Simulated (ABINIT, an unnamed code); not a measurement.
# How the form of the self-energy moves the gap of H4C (I-43m), part 2 of 2

Wanted: the gap of H4C (I-43m) under several approximations.

ABINIT 10.8.3.22 (patched build); LDA and many-body steps on it, plane waves. Known limits of the many-body steps: not at the basis limit.

So far. Step 6 (G0W0, Engel-Farid plasmon pole): Against G0W0 in ABINIT (4×4×4 mesh, 44 bands, screening to 114.3 eV, Godby-Needs plasmon pole), the gap moves by +0.122 eV. Step 7 (One-shot COHSEX): Against G0W0 in ABINIT (4×4×4 mesh, 44 bands, screening to 114.3 eV, Godby-Needs plasmon pole), the gap moves by +2.023 eV.

## (8) One-shot Hartree-Fock

This step: one-shot Hartree-Fock on LDA, plane waves, norm-conserving pseudopotentials.

Contents of run.abi:

```
acell 3*1.0 Angstrom
rprim 
  -2.478924680900 2.478924680900 2.478924680900
  2.478924680900 -2.478924680900 2.478924680900
  2.478924680900 2.478924680900 -2.478924680900
ntypat 2
znucl 1 6
natom 5
typat 1 1 1 1 2
xred 
  0.000000000000 0.000000000000 0.746312870000
  0.746312870000 0.000000000000 0.000000000000
  0.000000000000 0.746312870000 0.000000000000
  0.253687130000 0.253687130000 0.253687130000
  0.000000000000 0.000000000000 0.000000000000
pp_dirpath "pseudos"
pseudos "H.upf, C.upf"
ecut 37
ngkpt 4 4 4
nshiftk 1
shiftk 0 0 0
kptopt 1
chksymbreak 0
istwfk *1
occopt 1
irdwfk 1
optdriver 4
nband 8
gwcalctyp 5
ecutsigx 37
symsigma 1
nkptgw 1
kptgw 
  0.0000000000 0.0000000000 0.0000000000
bdgw 
  2 8
ixc_sigma 40
fftgw 31
indata_prefix "in"
outdata_prefix "out"
tmpdata_prefix "tmp"
```

The run is started by

```
abinit run.abi > log
```

Numbers of over 12 decimals in the logs are rounded to 6 here.

What it wrote:

```text
.Version 10.8.3.22 of ABINIT. v10.8.2 released Aug 2026.

 Symmetries : space group I-4 3 m (#217); Bravais cI (body-center cubic)
[... echo of the input left out ...]
== DATASET  1 ==================================================================
-   mpi_nproc: 1, omp_nthreads: -1 (-1 if OMP is not activated)

--- !DatasetInfo
iteration_state: {dtset: 1, }
dimensions: {natom: 5, nkpt: 8, mband: 8, nsppol: 1, nspinor: 1, nspden: 1, mpw: 4434, }
cutoff_energies: {ecut:  37.0, pawecutdg:  -1.0, }
[...]
6   5.306  -8.475  -3.483   0.000   1.000   0.000  -3.483   4.992  10.298
        7   5.306  -8.475  -3.483   0.000   1.000   0.000  -3.483   4.992  10.298
        8   5.306  -8.475  -3.483   0.000   1.000   0.000  -3.483   4.992  10.298

== END DATASET(S) ==============================================================
================================================================================

 -outvars: echo values of variables after computation  --------
           etotal      0.0000000000E+00
            nband           8
             nkpt           8
          spgroup         217
 [... the other variables as echoed above ...]

 Calculation completed.
```

This step gave:

```
quasiparticle gap on the points computed              : 16.29 eV
starting gap on the mesh                              : 7.292 eV
k of the valence top                                  : 0, 0, 0
k of the conduction bottom                            : 0, 0, 0
least direct quasiparticle gap on the computed points : 16.29 eV
```

Against G0W0 in ABINIT (4×4×4 mesh, 44 bands, screening to 114.3 eV, Godby-Needs plasmon pole), the gap moves by +4.622 eV.

## (9) Screening, 4×4×4 mesh, 44 bands, screening to 114.3 eV

This step: RPA screening on LDA, plane waves, norm-conserving pseudopotentials.

Edit run.abi of step 8 so:

```diff
@@ -26,14 +26,14 @@
 irdwfk 1
-optdriver 4
-nband 8
-gwcalctyp 5
-ecutsigx 37
-symsigma 1
-nkptgw 1
-kptgw 
-  0.0000000000 0.0000000000 0.0000000000
-bdgw 
-  2 8
-ixc_sigma 40
-fftgw 31
+optdriver 3
+nband 44
+ecuteps 4.2
+inclvkb 2
+awtr 1
+symchi 1
+gwcalctyp 2
+nfreqre 16
+freqremax 40 eV
+nfreqim 8
+spmeth 1
+nomegasf 120
 indata_prefix "in"
```

The run is started by

```
abinit run.abi > log
```

What it wrote:

```text
.Version 10.8.3.22 of ABINIT. v10.8.2 released Aug 2026.

 Symmetries : space group I-4 3 m (#217); Bravais cI (body-center cubic)
[... echo of the input left out ...]
== DATASET  1 ==================================================================
-   mpi_nproc: 1, omp_nthreads: -1 (-1 if OMP is not activated)

--- !DatasetInfo
iteration_state: {dtset: 1, }
dimensions: {natom: 5, nkpt: 8, mband: 44, nsppol: 1, nspinor: 1, nspden: 1, mpw: 4434, }
cutoff_energies: {ecut:  37.0, pawecutdg:  -1.0, }
electrons: {nelect:   8.00000000E+00, charge:   0.00000000E+00, occopt:   1.00000000E+00, tsmear:   1.00000000E-02, }

 SCREENING: Calculation of the susceptibility and dielectric matrices

 Based on a program developped by R.W. Godby, V. Olevano, G. Onida, and L. Reining.
 Incorporated in ABINIT by V. Olevano, G.-M. Rignanese, and M. Torrent.
.Using double precision arithmetic ; gwpc =  8

[... cell and pseudopotentials left out ...]
--------------------------------------------------------------------------------

 ==== K-mesh for the wavefunctions ====
 Number of points in the irreducible wedge :     8
[... list of points left out ...]
 Together with 24 symmetry operations and time-reversal symmetry
 yields    64 points in the full Brillouin Zone.

 ==== Q-mesh for the screening function ====
 Number of points in the irreducible wedge :     8
[... list of points left out ...]
 Together with 24 symmetry operations and time-reversal symmetry
 yields    64 points in the full Brillouin Zone.

 setmesh: FFT mesh size selected  =    25x   25x   25
          total number of points  =        15625

 vcoul_init : cutoff-mode = AUXILIARY_FUNCTION
 q-points for optical limit:   1
     1)      0.000010    0.000020    0.000030

- screening: taking advantage of time-reversal symmetry
- Maximum band index for partially occupied states nbvw = 4
- Remaining bands to be divided among processors   nbcw = 40
- Number of bands treated by each node ~40

 Number of electrons calculated from density =    8.0000; Expected =    8.0000
 average of density, n =  0.019456
 r_s =    2.3065
 omega_plasma =   13.4548 [eV]

 calculating chi0 at frequencies [eV] :
  1    0.000000E+00    0.000000E+00
  2    2.666667E+00    0.000000E+00
  3    5.333333E+00    0.000000E+00
[...]
23    0.000000E+00    3.426704E+01
 24    0.000000E+00    4.824836E+01

--------------------------------------------------------------------------------
  q-point number  1        q = ( 0.000000, 0.000000, 0.000000) [r.l.u.]
--------------------------------------------------------------------------------
[... chi0 elements left out ...]
  [... further frequencies ...]

 No. of calculated frequencies >  15, stop printing
 For q-point:  0.000010 0.000020 0.000030
  dielectric constant =   1.6081
  dielectric constant without local fields =   1.8146

  Average fulfillment of the sum rule on Im[epsilon] for q-point    1 :     63.48  [%]
[... wings left out ...]
  q-point number  2        q = ( 0.250000, 0.000000, 0.000000) [r.l.u.]
--------------------------------------------------------------------------------
[... chi0 elements left out ...]
  [... further frequencies ...]

 No. of calculated frequencies >  15, stop printing
  Average fulfillment of the sum rule on Im[epsilon] for q-point    2 :     80.73  [%]

 [... 6 further q-points ...]
```

Numbers from this step:

```
ε∞ with local fields, on this mesh, along the program's q direction : 1.608
the same without local fields                                       : 1.815
plasma frequency                                                    : 13.45 eV
plane waves in the screening matrix                                 : 177
```

## (10) G0W0, contour deformation

This step: G0W0 on LDA, plane waves, norm-conserving pseudopotentials.

Edit run.abi of step 9 so:

```diff
@@ -26,14 +26,14 @@
 irdwfk 1
-optdriver 3
+optdriver 4
 nband 44
+gwcalctyp 2
+ecutsigx 37
+symsigma 1
+nkptgw 1
+kptgw 
+  0.0000000000 0.0000000000 0.0000000000
+bdgw 
+  2 8
 ecuteps 4.2
-inclvkb 2
-awtr 1
-symchi 1
-gwcalctyp 2
-nfreqre 16
-freqremax 40 eV
-nfreqim 8
-spmeth 1
-nomegasf 120
+irdscr 1
 indata_prefix "in"
```

The run is started by

```
abinit run.abi > log
```

What it wrote:

```text
.Version 10.8.3.22 of ABINIT. v10.8.2 released Aug 2026.

 Symmetries : space group I-4 3 m (#217); Bravais cI (body-center cubic)
[... echo of the input left out ...]
== DATASET  1 ==================================================================
-   mpi_nproc: 1, omp_nthreads: -1 (-1 if OMP is not activated)

--- !DatasetInfo
iteration_state: {dtset: 1, }
dimensions: {natom: 5, nkpt: 8, mband: 44, nsppol: 1, nspinor: 1, nspden: 1, mpw: 4434, }
cutoff_energies: {ecut:  37.0, pawecutdg:  -1.0, }
[...]
3  -6.945 -14.081 -19.228   2.020   0.837  -0.195 -16.698  -2.616  -9.561
[...]
8   5.306  -8.475  -3.483  -2.103   0.883  -0.132  -5.923   2.551   7.857
        8   0.000   0.000   0.000  -0.002   0.000   0.000  -0.002  -0.002  -0.002

== END DATASET(S) ==============================================================
================================================================================

 -outvars: echo values of variables after computation  --------
           etotal      0.0000000000E+00
            nband          44
             nkpt           8
          spgroup         217
 [... the other variables as echoed above ...]

 Calculation completed.
```

This step gave:

```
G0W0 gap on the points computed              : 11.66 eV
starting gap on the mesh                     : 7.292 eV
k of the valence top                         : 0, 0, 0
k of the conduction bottom                   : 0, 0, 0
least direct G0W0 gap on the computed points : 11.66 eV
```

Against G0W0 in ABINIT (4×4×4 mesh, 44 bands, screening to 114.3 eV, Godby-Needs plasmon pole), the gap moves by −0.004 eV.

## (11) Side by side

```tsv
run	mesh	bands	screening cutoff (eV)	DFT gap (eV)	gap on the mesh (eV)	direct (eV)	ε∞ used
G0W0, Godby-Needs plasmon pole	4×4×4	44	114.3	7.292	11.667	11.667	1.61
G0W0, Hybertsen-Louie plasmon pole	4×4×4	44	114.3	7.292	11.906	11.906	1.61
G0W0, Engel-Farid plasmon pole	4×4×4	44	114.3	7.292	11.789	11.789	1.61
one-shot COHSEX	4×4×4	44	114.3	7.292	13.690	13.690	1.61
one-shot Hartree-Fock	4×4×4	-	-	7.292	16.289	16.289	-
G0W0, contour deformation	4×4×4	44	114.3	7.292	11.663	11.663	1.61
```

## (12) Results

| Quantity | Value |
| --- | --- |
| G0W0, Godby-Needs plasmon pole | 11.667 eV |
| G0W0, Hybertsen-Louie plasmon pole | 11.906 eV |
| G0W0, Engel-Farid plasmon pole | 11.789 eV |
| one-shot COHSEX | 13.690 eV |
| one-shot Hartree-Fock | 16.289 eV |
| G0W0, contour deformation | 11.663 eV |
| known limits | not at the basis limit |

In words: G0W0, Hybertsen-Louie plasmon pole: +0.239 eV against G0W0, Godby-Needs plasmon pole. G0W0, Engel-Farid plasmon pole: +0.122 eV against G0W0, Godby-Needs plasmon pole. One-shot COHSEX: +2.023 eV against G0W0, Godby-Needs plasmon pole. One-shot Hartree-Fock: +4.622 eV against G0W0, Godby-Needs plasmon pole. G0W0, contour deformation: −0.004 eV against G0W0, Godby-Needs plasmon pole. Bare exchange alone opens the gap to 16.29 eV; against G0W0, correlation takes back 4.62 eV. Static COHSEX lies above G0W0: it lacks the factor Z and overstates the Coulomb hole of the filled states. Bands and cutoff are finite, so the gap is not at the basis limit. The miss can reach some tenths of an eV and take either sign; the mesh is an error of its own. In the G0W0 runs levels were corrected at 1 k point alone, so a gap called «on the mesh» is the least over those, and an edge elsewhere would be missed.

[Paths, hosts, dates, memory and timing lines, banners, echoed tables and standing remarks are left out of the program output.]

[Logs are printed without paths, hosts, clocks, repeated set-up lines and the standing remarks that a program may print on its own settings, such as how far it seeks lower states.]

[Runs of the session that timed out or met a known fault of the program may be left out.]

[Hosts, paths, dates, database ids (printed as entryN), source tags and the programs' standing remarks are cut or masked in the printed files.]

[G0W0 gaps are taken among the corrected bands and points alone; a level outside them can change the order at an edge.]

[Where the unnamed code stands beside ABINIT at settings called matched, ABINIT's density can come from a denser mesh and the files from another edition; pairs whose starting gaps differed by over 0.03 eV were left out, so agreement reads better than it is.]
